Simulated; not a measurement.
# Angle-resolved view of the (001) face of In (8-atom slab), part 3 of 3

How far below the vacuum do the levels of the (001) face of In (8-atom slab) lie, and where along the normal do they sit?

DFT, PBEsol, plane-wave PAW, default files, scalar-relativistic (the session's first sound run).

So far, work function, upper face (eV): step 3 (relaxation) 4.09.

## (4) Bands by layer (continued)

Regions along c: top from 20.0 to 27.6 Å, middle from 11.6 to 18.7 Å.

States with weight above 0.08 nearest the zero at M of the zone, within the window kept, -8.0 to 2.3 eV (levels that the program groups as degenerate share a row):

| E (eV) | weight, total | weight, top | weight, middle |
| --- | --- | --- | --- |
| -1.66 | 2.00 | 0.59 | 0.39 |
| -1.63 | 2.00 | 0.33 | 0.98 |
| -1.54 | 2.00 | 0.53 | 0.43 |
| -1.32 | 2.00 | 0.34 | 1.24 |
| -1.11 | 2.00 | 0.80 | 0.25 |
| -1.05 | 2.00 | 0.57 | 0.83 |
| -0.30 | 2.00 | 0.50 | 0.77 |
| 0.54 | 2.00 | 0.49 | 0.59 |
| 1.51 | 2.00 | 0.58 | 0.73 |
| 1.91 | 2.00 | 0.29 | 1.08 |

States with weight above 0.08 nearest the zero at Γ of the zone, within the window kept, -8.0 to 2.3 eV (levels that the program groups as degenerate share a row):

| E (eV) | weight, total | weight, top | weight, middle |
| --- | --- | --- | --- |
| -7.25 | 1.00 | 0.25 | 0.29 |
| -6.20 | 1.00 | 0.27 | 0.36 |
| -4.90 | 1.00 | 0.28 | 0.38 |
| -3.59 | 1.00 | 0.27 | 0.30 |
| -2.05 | 1.00 | 0.27 | 0.32 |
| -0.48 | 1.00 | 0.30 | 0.35 |
| 1.26 | 1.00 | 0.30 | 0.28 |

States with weight above 0.08 nearest the zero at X of the zone, within the window kept, -8.0 to 2.3 eV (levels that the program groups as degenerate share a row):

| E (eV) | weight, total | weight, top | weight, middle |
| --- | --- | --- | --- |
| -5.61 | 2.00 | 0.29 | 1.04 |
| -5.39 | 2.00 | 0.58 | 0.39 |
| -4.86 | 2.00 | 0.56 | 0.84 |
| -4.30 | 2.00 | 0.53 | 0.71 |
| -3.01 | 2.00 | 0.42 | 0.76 |
| -2.09 | 2.00 | 0.58 | 0.64 |
| -0.86 | 2.00 | 0.59 | 0.71 |
| 0.37 | 2.00 | 0.49 | 0.67 |
| 2.12 | 2.00 | 0.54 | 0.67 |

The largest force component on a free atom is 0.087 eV/Å, so the geometry isn't quite at rest for these settings. The work function differs by 0.04 eV from that of the relaxation's coarser mesh, a measure of the mesh error. At the Fermi level the DOS is 4.39 states/eV a cell, and on the broadened curves In 5p holds 74 % of the total there.

## (5) With spin–orbit coupling

This step: DFT, PBEsol, plane-wave PAW, default files, with spin-orbit coupling.

Spin–orbit coupling splits and shifts levels of heavy atoms, so the bands are solved again with spinors.

File input.yaml:

```yaml
crystal:
  lattice:
    - [3.25094, 0.0, 0.0]
    - [0.0, 3.25094, 0.0]
    - [0.0, 0.0, 30.3159]
  atoms:
    - { symbol: In, position: [1.0, 1.0, 0.7790452571] }
    - { symbol: In, position: [0.5, 0.5, 0.699820509] }
    - { symbol: In, position: [1.0, 1.0, 0.6217121869] }
    - { symbol: In, position: [0.5, 0.5, 0.540798723] }
    - { symbol: In, position: [1.0, 1.0, 0.459201277] }
    - { symbol: In, position: [0.5, 0.5, 0.3782878131] }
    - { symbol: In, position: [1.0, 1.0, 0.300179491] }
    - { symbol: In, position: [0.5, 0.5, 0.2209547429] }
kpoints:
  mp_grid: { grid: [12, 12, 1] }
  band_path:
    path: [[0.5, 0.5, 0.0], [0.0, 0.0, 0.0], [0.5, 0.0, 0.0], [0.5, 0.5, 0.0]]
    npoints: 20
scf:
  occupations: { method: fermi_dirac, width: 0.05 }
  n_extra_bands: 24
hamiltonian:
  xc: pbesol
  pseudopotentials: { kind: paw_fr }
output:
  forces: true
  write_potential: true
  volumetric_format: []
  fatbands: true
magnetization:
  noncollinear: true
  spin_orbit: true
```

On the command line:

```bash
$ dft run input.yaml --threads 4 --pin off --max-ram 8192MiB --backend cpu --events-out ev --progress --plain --runs-dir out
```

Numbers of over 12 decimals in the logs are rounded to 6 here.

Output:

```text
[...]
non-collinear run that drives no moment, with spin-orbit: no starting moment large enough to seed its density (crystal.atoms[].spin), no starting occupations that ask for one, no magnetisation constraint and no magnetic field, so the semilocal B_xc is pinned to zero
Crystal: 8 atoms, lattice volume = 320.397 Å³
Basis set: ecut = 420 eV, 6317 PW (Γ), exchange–correlation on 48×48×432 points (8 copies of the dense FFT grid, shifted against one another)
Bands: 128, of which v1, the nominal top of the filled ones, is band 104 counted from 1 (103 counted from 0)
Symmetry: 16 space group operations + 16 with time reversal
[...]
k-points: 28 of 144
Projection manifold: j_resolved (fully-relativistic pseudo-atomic orbitals)
[...]
SCF iter   1: F=—  HF=-44218.111641 eV  |F-HF|=—  |Δ(HF+E_count)|=         —  Δρ=1.31e-2  dr2=2.75e0  dr2_m=0.00e0 (ungated)  ethr=2.63e-3  |M|=0.00e0 ∫|m|=0.00e0 μB  |m|>n=0.0e0 m-floor=0.0e0 τ_xc=0.0e0  β_m=1.00  ⟨swp⟩=2.2  Hψ=11051  notcnv=0
[...]
spin=Noncollinear: LDOS preconditioning applied to the charge; magnetization (m_x, m_y, m_z) channels mix plain (no charge-response kernel on spin).
SCF iter   2: F=—  HF=-44217.833894 eV  |F-HF|=—  |Δ(HF+E_count)|=   2.78e-1  Δρ=1.31e-2  dr2=5.06e-1  dr2_m=0.00e0 (ungated)  ethr=2.63e-3  |M|=0.00e0 ∫|m|=0.00e0 μB  |m|>n=0.0e0 m-floor=0.0e0 τ_xc=0.0e0  β_m=0.86  ⟨swp⟩=3.2  Hψ=4535  notcnv=0  defer=148
[...]
SCF iter   9: F=-44217.677896 eV  HF=-44217.677896 eV  |F-HF|=2.77e-9  |Δ(HF+E_count)|=   2.60e-8  Δρ=1.62e-6  dr2=9.72e-9  dr2_m=0.00e0 (ungated)  ethr=9.62e-11  |M|=0.00e0 ∫|m|=0.00e0 μB  |m|>n=0.0e0 m-floor=0.0e0 τ_xc=0.0e0  ⟨swp⟩=18.0  Hψ=14618  notcnv=0
SCF 1 converged in 9 iterations: F = -44217.677896 eV  dr2 = 9.72e-9
[...]
SCF converged after 9 iterations
Magnetization: |M| = 0.0000 μB,  M = (+0.0000, +0.0000, +0.0000) μB
Absolute magnetization: 0.0000 μB (∫|m|)
  site 0: m = (+0.0000, +0.0000, +0.0000) μB, |m| = 0.0000 μB  (R = 1.34 Å)
  site 1: m = (+0.0000, +0.0000, +0.0000) μB, |m| = 0.0000 μB  (R = 1.34 Å)
  site 2: m = (+0.0000, +0.0000, +0.0000) μB, |m| = 0.0000 μB  (R = 1.34 Å)
  site 3: m = (+0.0000, +0.0000, +0.0000) μB, |m| = 0.0000 μB  (R = 1.34 Å)
  site 4: m = (+0.0000, +0.0000, +0.0000) μB, |m| = 0.0000 μB  (R = 1.34 Å)
  site 5: m = (+0.0000, +0.0000, +0.0000) μB, |m| = 0.0000 μB  (R = 1.34 Å)
  site 6: m = (+0.0000, +0.0000, +0.0000) μB, |m| = 0.0000 μB  (R = 1.34 Å)
  site 7: m = (+0.0000, +0.0000, +0.0000) μB, |m| = 0.0000 μB  (R = 1.34 Å)
Free energy (F): -44217.677896 eV
[...]
Internal energy: -44217.641580 eV  (E = F + TS)
E sigma→0 (E₀):  -44217.659738 eV
Entropy (-TS):   -0.036317 eV (-4.540 meV/atom)
Fermi energy:    5.123100 eV
[...]
--- Forces (eV/Å), atoms counted from 1 ---
  atom   1  In     0.00000000     0.00000000     0.03943831
  atom   2  In     0.00000000     0.00000000     0.01883762
  atom   3  In     0.00000000     0.00000000    -0.08384444
  atom   4  In     0.00000000     0.00000000    -0.01160283
  atom   5  In     0.00000000    -0.00000000     0.01160283
  atom   6  In     0.00000000     0.00000000     0.08384444
  atom   7  In     0.00000000     0.00000000    -0.01883762
  atom   8  In     0.00000000     0.00000000    -0.03943831
  max |Σ_I F_I| component: 1.39e-17 eV/Å
--- Band table (eV; the first three rows and the last of 28) ---
  k-point 0: bands = [... 100 lower, 6.3830, 6.3830, 7.9025, 7.9025, 8.7451, 8.7451, 9.6855, 9.6855, ... 20 higher]
  k-point 1: bands = [... 100 lower, 6.4335, 6.4335, 7.9165, 7.9165, 8.6925, 8.6925, 8.7733, 8.7733, ... 20 higher]
  k-point 2: bands = [... 100 lower, 6.2631, 6.2631, 6.8556, 6.8556, 7.1735, 7.1735, 7.4647, 7.4647, ... 20 higher]
  k-point 27: bands = [... 100 lower, 4.0351, 4.0351, 4.0351, 4.0351, 4.0715, 4.0715, 4.0715, 4.0715, ... 20 higher]
```

The job ended after 6.4 min (4 threads of Arm Neoverse V2, shared host; peak memory 3.7 GiB).

Numbers from this step:

```yaml
free_energy: -44217.6779 eV
energy_at_zero_smearing: -44217.6597 eV
smearing_term_ts: 0.03632 eV
fermi_energy: 5.123 eV
work_function_upper_face: 4.13 eV
work_function_lower_face: 4.13 eV
```

Electronic bands along the path, in eV, zero at the Fermi level; # counts the bands kept:

| point | #21 | #22 | #23 | #24 | #25 | #26 | #27 | #28 |
| --- | --- | --- | --- | --- | --- | --- | --- | --- |
| M | -1.09 | -1.09 | -1.09 | -1.09 | -1.05 | -1.05 | -1.05 | -1.05 |
| halfway | 0.42 | 0.42 | 0.63 | 0.63 | 0.78 | 0.78 | 1.12 | 1.12 |
| Γ | 1.26 | 1.26 | 2.78 | 2.78 | 3.62 | 3.62 | 4.56 | 4.56 |
| halfway | -0.28 | -0.28 | 0.16 | 0.16 | 0.87 | 0.87 | 0.93 | 0.93 |
| X | -2.08 | -2.08 | -2.08 | -2.08 | -0.85 | -0.85 | -0.85 | -0.85 |
| halfway | -1.15 | -1.15 | -1.14 | -1.14 | -0.02 | -0.02 | -0.02 | -0.02 |
| M | -1.09 | -1.09 | -1.09 | -1.09 | -1.05 | -1.05 | -1.05 | -1.05 |

Side by side:

| quantity | this run | base run | difference |
| --- | --- | --- | --- |
| work function, upper face (eV) | 4.13 | 4.1234 | 0.00660 |
| work function, lower face (eV) | 4.13 | 4.1234 | 0.00660 |

Of the bands kept, 14 cross the Fermi level on this path (spinor bands, one electron each).

## (6) Constant-energy maps

This step: DFT, PBEsol, plane-wave PAW, default files, scalar-relativistic.

Analysers record intensity over the zone at fixed energy, so the same weights are taken on a square grid of wave vectors.

input.yaml: that of step 5 with these lines changed.

```diff
@@ -16,11 +16,8 @@
   mp_grid: { grid: [12, 12, 1] }
-  band_path:
-    path: [[0.5, 0.5, 0.0], [0.0, 0.0, 0.0], [0.5, 0.0, 0.0], [0.5, 0.5, 0.0]]
-    npoints: 20
 scf:
   occupations: { method: fermi_dirac, width: 0.05 }
-  n_extra_bands: 24
+  n_extra_bands: 12
 hamiltonian:
   xc: pbesol
-  pseudopotentials: { kind: paw_fr }
+  pseudopotentials: { kind: paw }
 output:
@@ -29,5 +26,18 @@
   volumetric_format: []
-  fatbands: true
-magnetization:
-  noncollinear: true
-  spin_orbit: true
+  eigenstates:
+    kpoints:
+      - [0.380151, 0.380151, 0.0]
+      - [0.4421359, 0.380151, 0.0]
+      - [-0.4958792, 0.380151, 0.0]
+      - [-0.4338943, 0.380151, 0.0]
+      - [-0.3719094, 0.380151, 0.0]
+      - [-0.3099245, 0.380151, 0.0]
+      # [... 58 more points ...]
+      - [0.0, -0.0619849, 0.0]
+      - [0.0, 0.0, 0.0]
+    e_range: [-3.0, 1.5]
+    unfold:
+      supercell_matrix: [[1, 0, 0], [0, 1, 0], [0, 0, 1]]
+      layers:
+        axis: 3
+        edges: [0.089011, 0.339233, 0.381721, 0.618279, 0.660766, 0.910989]
```

Output:

```text
[...]
Crystal: 8 atoms, lattice volume = 320.397 Å³
Basis set: ecut = 420 eV, 6317 PW (Γ), exchange–correlation on 48×48×432 points (8 copies of the dense FFT grid, shifted against one another)
Bands: 64, of which v1, the nominal top of the filled ones, is band 52 counted from 1 (51 counted from 0)
Symmetry: 16 space group operations
[...]
k-points: 28 of 144
[...]
SCF iter   1: F=—  HF=-44202.693242 eV  |F-HF|=—  |Δ(HF+E_count)|=         —  Δρ=2.58e-3  dr2=1.24e-1  ethr=1.77e-3  ⟨swp⟩=6.6  Hψ=6931  notcnv=0  defer=28
[...]
SCF iter   7: F=-44202.670931 eV  HF=-44202.670931 eV  |F-HF|=2.26e-8  |Δ(HF+E_count)|=   2.26e-7  Δρ=2.93e-6  dr2=2.59e-8  ethr=9.62e-11  ⟨swp⟩=17.1  Hψ=14931  notcnv=0
SCF 1 converged in 7 iterations: F = -44202.670931 eV  dr2 = 2.59e-8
[...]
SCF converged after 7 iterations
Free energy (F): -44202.670931 eV
[...]
Internal energy: -44202.632945 eV  (E = F + TS)
E sigma→0 (E₀):  -44202.651938 eV
Entropy (-TS):   -0.037986 eV (-4.748 meV/atom)
Fermi energy:    5.136182 eV
[...]
--- Forces (eV/Å), atoms counted from 1 ---
  atom   1  In     0.00000000     0.00000000     0.04992946
  atom   2  In    -0.00000000     0.00000000     0.02025478
  atom   3  In     0.00000000     0.00000000    -0.08731292
  atom   4  In     0.00000000     0.00000000    -0.01525236
  atom   5  In     0.00000000     0.00000000     0.01525236
  atom   6  In     0.00000000     0.00000000     0.08731292
  atom   7  In    -0.00000000     0.00000000    -0.02025478
  atom   8  In    -0.00000000     0.00000000    -0.04992946
  max |Σ_I F_I| component: 6.94e-18 eV/Å
--- Band table (eV; the first three rows and the last of 28) ---
  k-point 0: bands = [... 48 lower, 3.0845, 4.6572, 6.3922, 7.9155, 8.7553, 9.7428, 9.8947, 9.8947, ... 8 higher]
  k-point 1: bands = [... 48 lower, 3.2061, 4.7453, 6.4437, 7.9329, 8.7211, 8.7842, 9.0276, 9.4628, ... 8 higher]
  k-point 2: bands = [... 48 lower, 3.5634, 4.9571, 6.2746, 6.8613, 7.1956, 7.4587, 7.9735, 8.6036, ... 8 higher]
  k-point 27: bands = [... 48 lower, 3.8114, 3.8114, 4.0301, 4.0301, 4.0896, 4.0896, 4.8326, 4.8326, ... 8 higher]
```

It took 22 s on 4 threads; peak memory 1.1 GiB.

Numbers from this step:

* free energy: -44202.6709 eV
* energy at zero smearing: -44202.6519 eV
* smearing term TS: 0.03799 eV
* Fermi energy: 5.136 eV
* work function, upper face: 4.123 eV
* work function, lower face: 4.123 eV

A(k, E = +0.00 eV), top over kx and ky. Zero: Fermi level; centre [0, 0, 0]; axes [1, 0, 0], [0, 1, 0].

Ten even steps from '0' (0.09 eV⁻¹) to '9' (1.59 eV⁻¹):
```
339331202323202133933
364432221111122234463
942562510010015265249
345432410010014234543
336322211232112223633
122223333222333322221
225423234333432324522
021113302212203311120
210013422000224310012
310022320000023220013
211132310000013231112
310022320000023220013
210013422000224310012
021113302212203311120
225423234333432324522
122223333222333322221
336322211232112223633
345432410010014234543
942562510010015265249
364432221111122234463
339331202323202133933
```
Columns: kx (Å⁻¹) from -1.20 to 1.20; rows upwards: ky (Å⁻¹) from -1.20 to 1.20.

A(k, E = -0.50 eV), top over kx and ky. Zero: Fermi level; centre [0, 0, 0]; axes [1, 0, 0], [0, 1, 0].

Ten even steps from '_' (0.09 eV⁻¹) to '@' (1.84 eV⁻¹):
```
--++--==----::::....__....::::----==--++--
++..%%..**==..::..::::::..::..==**..%%..++
--%%--@@::::__----......----__::::@@--%%--
==..@@..++==..::::::::::::::..==++..@@..==
--**::++::----..::......::..----::++::**--
--==::==--::----::--::--::----::--==::==--
::..__..----__::..::::::..::__----..__..::
::::--::..--::______________::--..::--::::
....--::::::..______________..::::::--....
..::..::..--::____......____::--..::..::..
__::..::..::::____..::..____::::..::..::__
..::..::..--::____......____::--..::..::..
....--::::::..______________..::::::--....
::::--::..--::______________::--..::--::::
::..__..----__::..::::::..::__----..__..::
--==::==--::----::--::--::----::--==::==--
--**::++::----..::......::..----::++::**--
==..@@..++==..::::::::::::::..==++..@@..==
--%%--@@::::__----......----__::::@@--%%--
++..%%..**==..::..::::::..::..==**..%%..++
--++--==----::::....__....::::----==--++--
```
Columns: kx (Å⁻¹) from -1.20 to 1.20; rows upwards: ky (Å⁻¹) from -1.20 to 1.20.

Levels are drawn here with a half width of 0.2 eV, so heights of A(k,E) don't compare between steps with other widths.

In the map at +0.00 eV the intensity peaks 1.53 Å⁻¹ from the map's centre (the map runs past the first zone), and 54 % of the points pass 30 % of that peak; the grid step of 0.12 Å⁻¹ is coarse against sharp contours.

## (7) Summary of results

```json
{"work function": "4.12 eV"}
```

In words: The Fermi level of the (001) face of In (8-atom slab) lies 4.12 eV below the vacuum. No level with weight over 0.3 between −3.0 and 2.3 eV at the labelled points has over 36 % of its weight in the top region and under 6 % in the middle, the test used here for a surface state; levels near these limits can still be surface states of a thicker slab. At 21.2 eV the valence spectrum has its highest listed peaks within 10.8 eV at 0.6 eV (In 5p), 1.6 eV (In 5p), 2.8 eV (In 5p), 4.5 eV (In 5p) and 5.2 eV (In 5p). The shell named is the one with most of the intensity, cross sections included, not always the one with most states there. In the main run, from 1486.7 eV towards hard X-rays the In 5s share grows by 11 points, as its cross section falls more slowly with photon energy than those of the shells it gains on. With spin-orbit coupling on, the work function stays within 0.02 eV. Semilocal functionals put filled localised shells such as In 4d too near the top of the filled states. Small or evenly spaced maxima in the DOS and spectra can be ripples of the k-mesh or the slab's few quantum-well levels.

[Logs are printed without paths, hosts, clocks, repeated set-up lines and the standing remarks that a program may print on its own settings, such as how far it seeks lower states.]

[Hosts, paths, dates, database ids (printed as entryN), source tags and the programs' standing remarks are cut or masked in the printed files.]

[Maps of the electrostatic potential energy from the program leave out the sawtooth potential of an applied field or a dipole correction, so their vacuum need not be flat; work functions include it.]
